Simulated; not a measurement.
**Where Mg_i (6-fold void) puts its levels in the gap of MgSc2S4 (Fd-3m)**

Aim: at which Fermi levels does Mg_i (6-fold void) in MgSc2S4 (Fd-3m) change its charge? The model is a cell of 56 host atoms with 1 Mg put in.

Main program and level: unnamed code; place-levels on PBEsol runs: charge-transition levels and formation energies with image-charge correction and potential alignment at the atomic sites.

Most raw output is cut from this account.

## Step 1: The starting structure

The cell holds 57 atoms: 9 Mg, 16 Sc and 32 S. Cell: a = 10.581 Å, b = 10.581 Å, c = 10.581 Å, α = 90.0°, β = 90.0°, γ = 90.0°. It derives from MgSc2S4 (space group Fd-3m). Nearest the centre at fractional (0.250, 0.250, 0.008): Mg57 at 0.00 Å, S49 at 2.30 Å, S29 at 2.30 Å, S25 at 2.30 Å, S53 at 2.30 Å, Sc21 at 2.34 Å, Sc17 at 2.34 Å, Mg5 at 2.56 Å.

Screening for the image-charge correction: ε∞ = 6.61, ε0 = 15.67, from a response run on this crystal (DFPT, PBEsol) at that run's own cell.

The cell's shortest repeat is 10.6 Å.

## Step 2: Charge states

A transition level is the Fermi level at which two charge states cost the same, so each charge needs its own total energy, at its own relaxed structure.

Each atom starts 0.05 Å or so off its site in a random direction: a symmetric start keeps its symmetry, and would miss off-centre moves and Jahn–Teller distortions. Forces are taken at one point at (¼, ¼, ¼). The cell holds 1 electron more than the neutral one, with a uniform background that keeps it neutral on the whole. The electron count is odd, so at least one spin is unpaired; this run locks the moment at 1 μB.

The sampling was tested on the host first: at the k-points planned (1x1x1 shifted 0.25 0.25 0.25) its energy lies 0.000 eV an atom from the dense-mesh value, under the bound of 0.02 eV set for this test; that bounds the host's error, not the defect's.

One of the inputs; charge, spin and start change from state to state.

Contents of qm1_M1.relax/input.yaml:

```yaml
crystal:
  lattice:
    - [10.58071308, 0.0, 0.0]
    - [0.0, 10.58071308, 0.0]
    - [0.0, 0.0, 10.58071308]
  atoms:
    - { symbol: Mg, position: [0.0, 0.0, 0.0] }
    - { symbol: Mg, position: [0.0, 0.5, 0.5] }
    - { symbol: Mg, position: [0.5, 0.0, 0.5] }
    - { symbol: Mg, position: [0.5, 0.5, 0.0] }
    - { symbol: Mg, position: [0.25, 0.25, 0.25] }
    - { symbol: Mg, position: [0.25, 0.75, 0.75] }
    - { symbol: Mg, position: [0.75, 0.25, 0.75] }
    - { symbol: Mg, position: [0.75, 0.75, 0.25] }
[... 44 atom lines left out ...]
    - { symbol: S, position: [0.11691722, 0.38308278, 0.11691722] }
    - { symbol: S, position: [0.11691722, 0.88308278, 0.61691722] }
    - { symbol: S, position: [0.61691722, 0.38308278, 0.61691722] }
    - { symbol: S, position: [0.61691722, 0.88308278, 0.11691722] }
  supercell: [1, 1, 1]
  defects: [{ interstitial: { symbol: Mg, position: [0.25, 0.25, 0.007651] } }]
total_charge: -1
basis:
  ecutwfc: 420
  xc_grid: 2
hamiltonian:
  xc: pbesol
kpoints:
  mp_grid: { grid: [1, 1, 1], shift: [0.25, 0.25, 0.25] }
magnetization:
  spin_polarized: true
  initial_magnetization: 1
  spin_locking: { lock_magnetization: hard }
scf:
  occupations: { method: fixed }
  max_iter: 60
output:
  forces: true
  charged_corrections: { epsilon: 6.61, static_epsilon: 15.67 }
relax:
  f_tol: 0.02
  max_steps: 80
  random_displacement: { amplitude: 0.05, seed: 7839 }
checkpoint:
  write: "../qm1_M1.relax.run"
  compress: false
  write_wavefunctions: true
  write_every: 100000
```

The run is started by

```bash
$ dft run input.yaml --threads 4 --pin off --max-ram 14131MiB --backend cpu --events-out ev --progress --plain --runs-dir out
```

The relaxed structure is kept and the sampling changed to a 2×2×2 shifted mesh.

The run of this state that the levels use, under PBEsol:

Contents of qm1_M1.point/input.yaml:

```yaml
crystal:
  checkpoint: "../qm1_M1.relax.run"
  host: checkpoint
total_charge: -1
basis:
  ecutwfc: 420
  xc_grid: 2
hamiltonian:
  xc: pbesol
kpoints:
  mp_grid: { grid: [2, 2, 2], shift: [0.5, 0.5, 0.5] }
magnetization:
  spin_polarized: true
  initial_magnetization: 1
  spin_locking: { lock_magnetization: hard }
scf:
  occupations: { method: fermi_dirac, width: 0.01 }
  max_iter: 60
output:
  forces: true
  eigenvalues: true
  charged_corrections:
    epsilon: 6.61
    static_epsilon: 15.67
    defect_position: [0.25, 0.25, 0.007651]
  eigenstates: { localisation: true }
  populations: true
  efg: {}
checkpoint:
  read: "../qm1_M1.relax.run"
  write: "../qm1_M1.point.run"
  compress: false
  write_wavefunctions: false
  write_every: 100000
```

Relaxations under PBEsol at one point at (¼, ¼, ¼); times on 4 threads of Arm Neoverse V1, shared host:

```csv
charge,moment (μB),occupations,outcome,steps,largest displacement against the far atoms (Å),time
−1,1,fixed,converged,7,0.41,4.8 min
0,0,fixed,converged,7,0.43,2 min
+1,1,fixed,converged,7,0.44,3.6 min
+2,0,fixed,converged,8,0.45,1.9 min
0,2,fixed,converged,7,0.43,4.9 min
```

Single points under PBEsol at a 2×2×2 shifted mesh; times on 4 threads of Arm Neoverse V1, shared host:

```csv
charge,moment (μB),occupations,outcome,time
−1,1,fermi-dirac,converged,4.2 min
0,0,fermi-dirac,converged,1.9 min
+1,1,fermi-dirac,converged,3.8 min
+2,0,fermi-dirac,converged,97 s
0,2,fermi-dirac,converged,4.8 min
```

Distances (Å) from Mg57 to the nearest atoms after relaxation with PBEsol:

```csv
charge,moment (μB),1.,2.,3.,4.,5.,6.
−1,1,S 2.30,S 2.30,S 2.39,S 2.40,Mg 2.80,Sc 2.83
0,0,S 2.30,S 2.30,S 2.39,S 2.40,Mg 2.79,Sc 2.84
0,2,S 2.30,S 2.30,S 2.39,S 2.40,Mg 2.82,Sc 2.85
+1,1,S 2.30,S 2.30,S 2.39,S 2.40,Mg 2.81,Sc 2.86
+2,0,S 2.30,S 2.30,S 2.40,S 2.40,Mg 2.83,Sc 2.88
```

## Step 3: Placing the levels, PBEsol

A charged cell interacts with its images and the background, and its potential has another zero than the host's. place-levels removes the first by a point-charge model, screened by the static dielectric constant since the ions have relaxed around the charge, and the second by comparing potentials at atoms far from the defect.

The host is a run of the defect-free crystal in the same cutoffs, grids and k-points, so that basis and sampling errors cancel in part in the differences. Its band edges come from a run of the primitive cell that searches the zone for them. Chemical potentials are energies per atom of Mg (hcp), run with the same functional and cutoff.

Contents of levels.point.yaml:

```yaml
host:
  run: host.point.run
  levels_from: { run: edges.point.run }
states: [qm1_M1.point.run, q0.point.run, qp1_M1.point.run, qp2.point.run, q0_M2.point.run]
geometry_from:
  qm1_M1.point.run: qm1_M1.relax.run
  q0.point.run: q0.relax.run
  qp1_M1.point.run: qp1_M1.relax.run
  qp2.point.run: qp2.relax.run
  q0_M2.point.run: q0_M2.relax.run
  host.point.run: host.relax.run
chemical_potentials:
  Mg:
    energy: -1912.053531
    dataset: "<sha256 of the dataset>"
epsilon: 6.61
static_epsilon: 15.67
vertical:
  - { from: qm1_M1.point.run, to: qm1_M1.point_neutral.run }
  - { from: qp1_M1.point.run, to: qp1_M1.point_neutral.run }
  - { from: qp2.point.run, to: qp2.point_neutral.run }
```

The run is started by

```bash
$ dft place-levels levels.point.yaml -- --threads 4 --pin off --max-ram 14131MiB
```

Wall time 0.56 s (4 threads of Arm Neoverse V1, shared host).

Levels between the charges placed, in eV above the valence top:

```csv
,gap (eV),(+2/+1),(+1/0),(0/−1)
PBEsol,1.46,1.48,1.46,1.46
```

Corrections by state:

```csv
charge,moment (μB),image terms and alignment (eV),band filling (eV),ε used,"over the lowest of its charge, as the program ranks them, band filling apart (eV)"
+2,0.0,0.837,-,15.67,0.000
+1,1.0,0.358,-0.060,15.67,0.000
0,0.0,0.000,-0.298,-,0.000
−1,1.0,-0.254,-0.691,15.67,0.000
0,2.0,0.000,-,-,0.025
```

The charged structures listed were also run neutral, and place-levels reads from each pair, by the potential or the spins, how wide the charge is by which they differ; that can be the carrier of either run.

```csv
charge,rms radius (Å),spread where it is widest against the cell (Å),wide from (Å),reading
+2,7.2,4.22,1.83,wide
+1,7.5,4.38,1.83,wide
−1,7.4,4.68,1.83,wide
```

The neutral runs of these pairs need not share the spin of the lowest neutral state, and very wide values only mean spread over the cell.

From the program's caveats on the states, each cut to its opening words:

- charge +2: it parts from the run at its places by a charge that spreads by about 4.2 Å along one vector (1.8 Å or more is wide), by its potential at epsilon 6.61, taken [...]
- charge +2: its displacements don't fall off away from the defect: farther atoms stand 0.085 Å off the host's places
- charge +1 (1 μB): it parts from the run at its places by a charge that spreads by about 4.4 Å along one vector (1.8 Å or more is wide), by its potential at epsilon 6.61, taken [...]
- charge +1 (1 μB): a band-filling correction moves a carrier to the host's band edge, which changes its energy by -0.060 eV
- charge +1 (1 μB): its displacements don't fall off away from the defect: farther atoms stand 0.077 Å off the host's places
- charge 0: a band-filling correction moves a carrier to the host's band edge, which changes its energy by -0.298 eV
- charge 0: its displacements don't fall off away from the defect: farther atoms stand 0.07 Å off the host's places
- charge −1 (1 μB): it parts from the run at its places by a charge that spreads by about 4.7 Å along one vector (1.8 Å or more is wide), by its potential at epsilon 6.61, taken [...]
- charge −1 (1 μB): a band-filling correction moves a carrier to the host's band edge, which changes its energy by -0.691 eV
- charge −1 (1 μB): its displacements don't fall off away from the defect: farther atoms stand 0.066 Å off the host's places
- charge 0 (2 μB): its displacements don't fall off away from the defect: farther atoms stand 0.073 Å off the host's places
- charge 0 (2 μB): its moments are held at its close (magnetization.spin_locking), by a field of 0.018 eV a Bohr magneton, and its energy and levels are of the state that this [...]

Formation energies (eV), elemental references (Δμ(Mg) = 0.00 eV):

```csv
charge,Fermi level at the valence top,at the conduction bottom
+2,-1.64,1.29
+1,-0.16,1.30
0,1.30,1.30
−1,2.77,1.30
```

## Step 4: Effect of the sampling

The relaxations' own energies give the levels at their sampling, for comparison.

Contents of levels.relax_mesh.yaml:

```yaml
host:
  run: host.relax.run
  levels_from: { run: edges.relax.run }
states: [qm1_M1.relax.run, q0.relax.run, qp1_M1.relax.run, qp2.relax.run, q0_M2.relax.run]
chemical_potentials:
  Mg:
    energy: -1912.053531
    dataset: "<sha256 of the dataset>"
```

The run is started by

```bash
$ dft place-levels levels.relax_mesh.yaml -- --threads 4 --pin off --max-ram 14131MiB
```

Elapsed: 0.19 s, on 4 threads.

Levels between neighbouring charges, in eV above the valence top:

```csv
,gap (eV),(+2/+1),(+1/0),(0/−1)
"one point at (¼, ¼, ¼)",1.46,1.48,1.46,1.46
a 2×2×2 shifted mesh,1.46,1.48,1.46,1.46
```

Going from one point at (¼, ¼, ¼) to a 2×2×2 shifted mesh moves formation energies against the elements by up to 0.01 eV; band-filling terms, which differ between samplings, are in these energies.

## Step 5: Another choice

In this try the input is made faulty on purpose, to show what that does.

Another version of the file is tried.

levels.try0.yaml is levels.point.yaml with these lines changed:

```diff
-  Mg:
-    energy: -1912.053531
-    dataset: "<sha256 of the dataset>"
+  Mg: -1912.053531
```

The run is started by

```bash
$ dft place-levels levels.try0.yaml -- --threads 4 --pin off --max-ram 14131MiB
```

The job ended after 0.01 s (4 threads of Arm Neoverse V1, shared host).

The change: chemical potentials as bare numbers.

The command refused this file.

## Step 6: What came out

```json
{
  "gap of the host": "1.46 eV (PBEsol)",
  "level (plus 2/plus 1)": "1.48 eV above the valence top, past the conduction bottom, not a change between lowest states (1.54 eV above the valence top without the band-filling term)",
  "level (plus 1/0)": "1.46 eV above the valence top, at the conduction bottom, not a change between lowest states (1.70 eV above the valence top without the band-filling term)",
  "level (0/minus 1)": "1.46 eV above the valence top, at the conduction bottom, not a change between lowest states (1.86 eV above the valence top without the band-filling term)",
  "lowest of the charges placed, just above the valence top (0.02 eV)": "+2",
  "lowest of the charges placed, just below the conduction bottom (0.02 eV)": "+2",
  "lowest formation energy at mid-gap of the charges run, elemental references": "-0.17 eV"
}
```

**Reading.** Of the charges placed (−1, 0, +1 and +2), +2 is the lowest from 0.02 eV above the valence top to 0.02 eV below the conduction bottom, a gap of 1.46 eV. Charges above +2 were not placed, so these runs say nothing of levels that involve them. States placed: +2 at 0 μB; +1 at 1 μB; 0 at 0 μB and 2 μB; −1 at 1 μB. Other spin states or structures, where not listed, weren't placed. The program finds carriers beyond a band edge of the host and adds a band-filling term at charge −1 (-0.69 eV), 0 (-0.30 eV) and +1 (-0.06 eV); steps to such a charge show no bound level, and a defect level inside a band would be read the same way. Going from one point at (¼, ¼, ¼) to a 2×2×2 shifted mesh moves formation energies against the elements by up to 0.01 eV; band-filling terms, which differ between samplings, are in these energies. Keep in mind: PBEsol makes the gap too small and tends to spread out bound carriers.

[Logs are printed without paths, hosts, clocks, repeated set-up lines and the standing remarks that a program may print on its own settings, such as how far it seeks lower states.]

[Hosts, paths, dates, database ids (printed as entryN), source tags and the programs' standing remarks are cut or masked in the printed files.]

[Where a table of states has a column of steps, it counts the stored structures, which are thinned; the runs took as many ionic steps or more.]

[A defect's name tells the site on which it was built; relaxed atoms can leave that site.]

[For some hosts the program warned that the k-mesh of the response run may be too coarse for force constants and the static dielectric constant; such warnings are not shown here.]
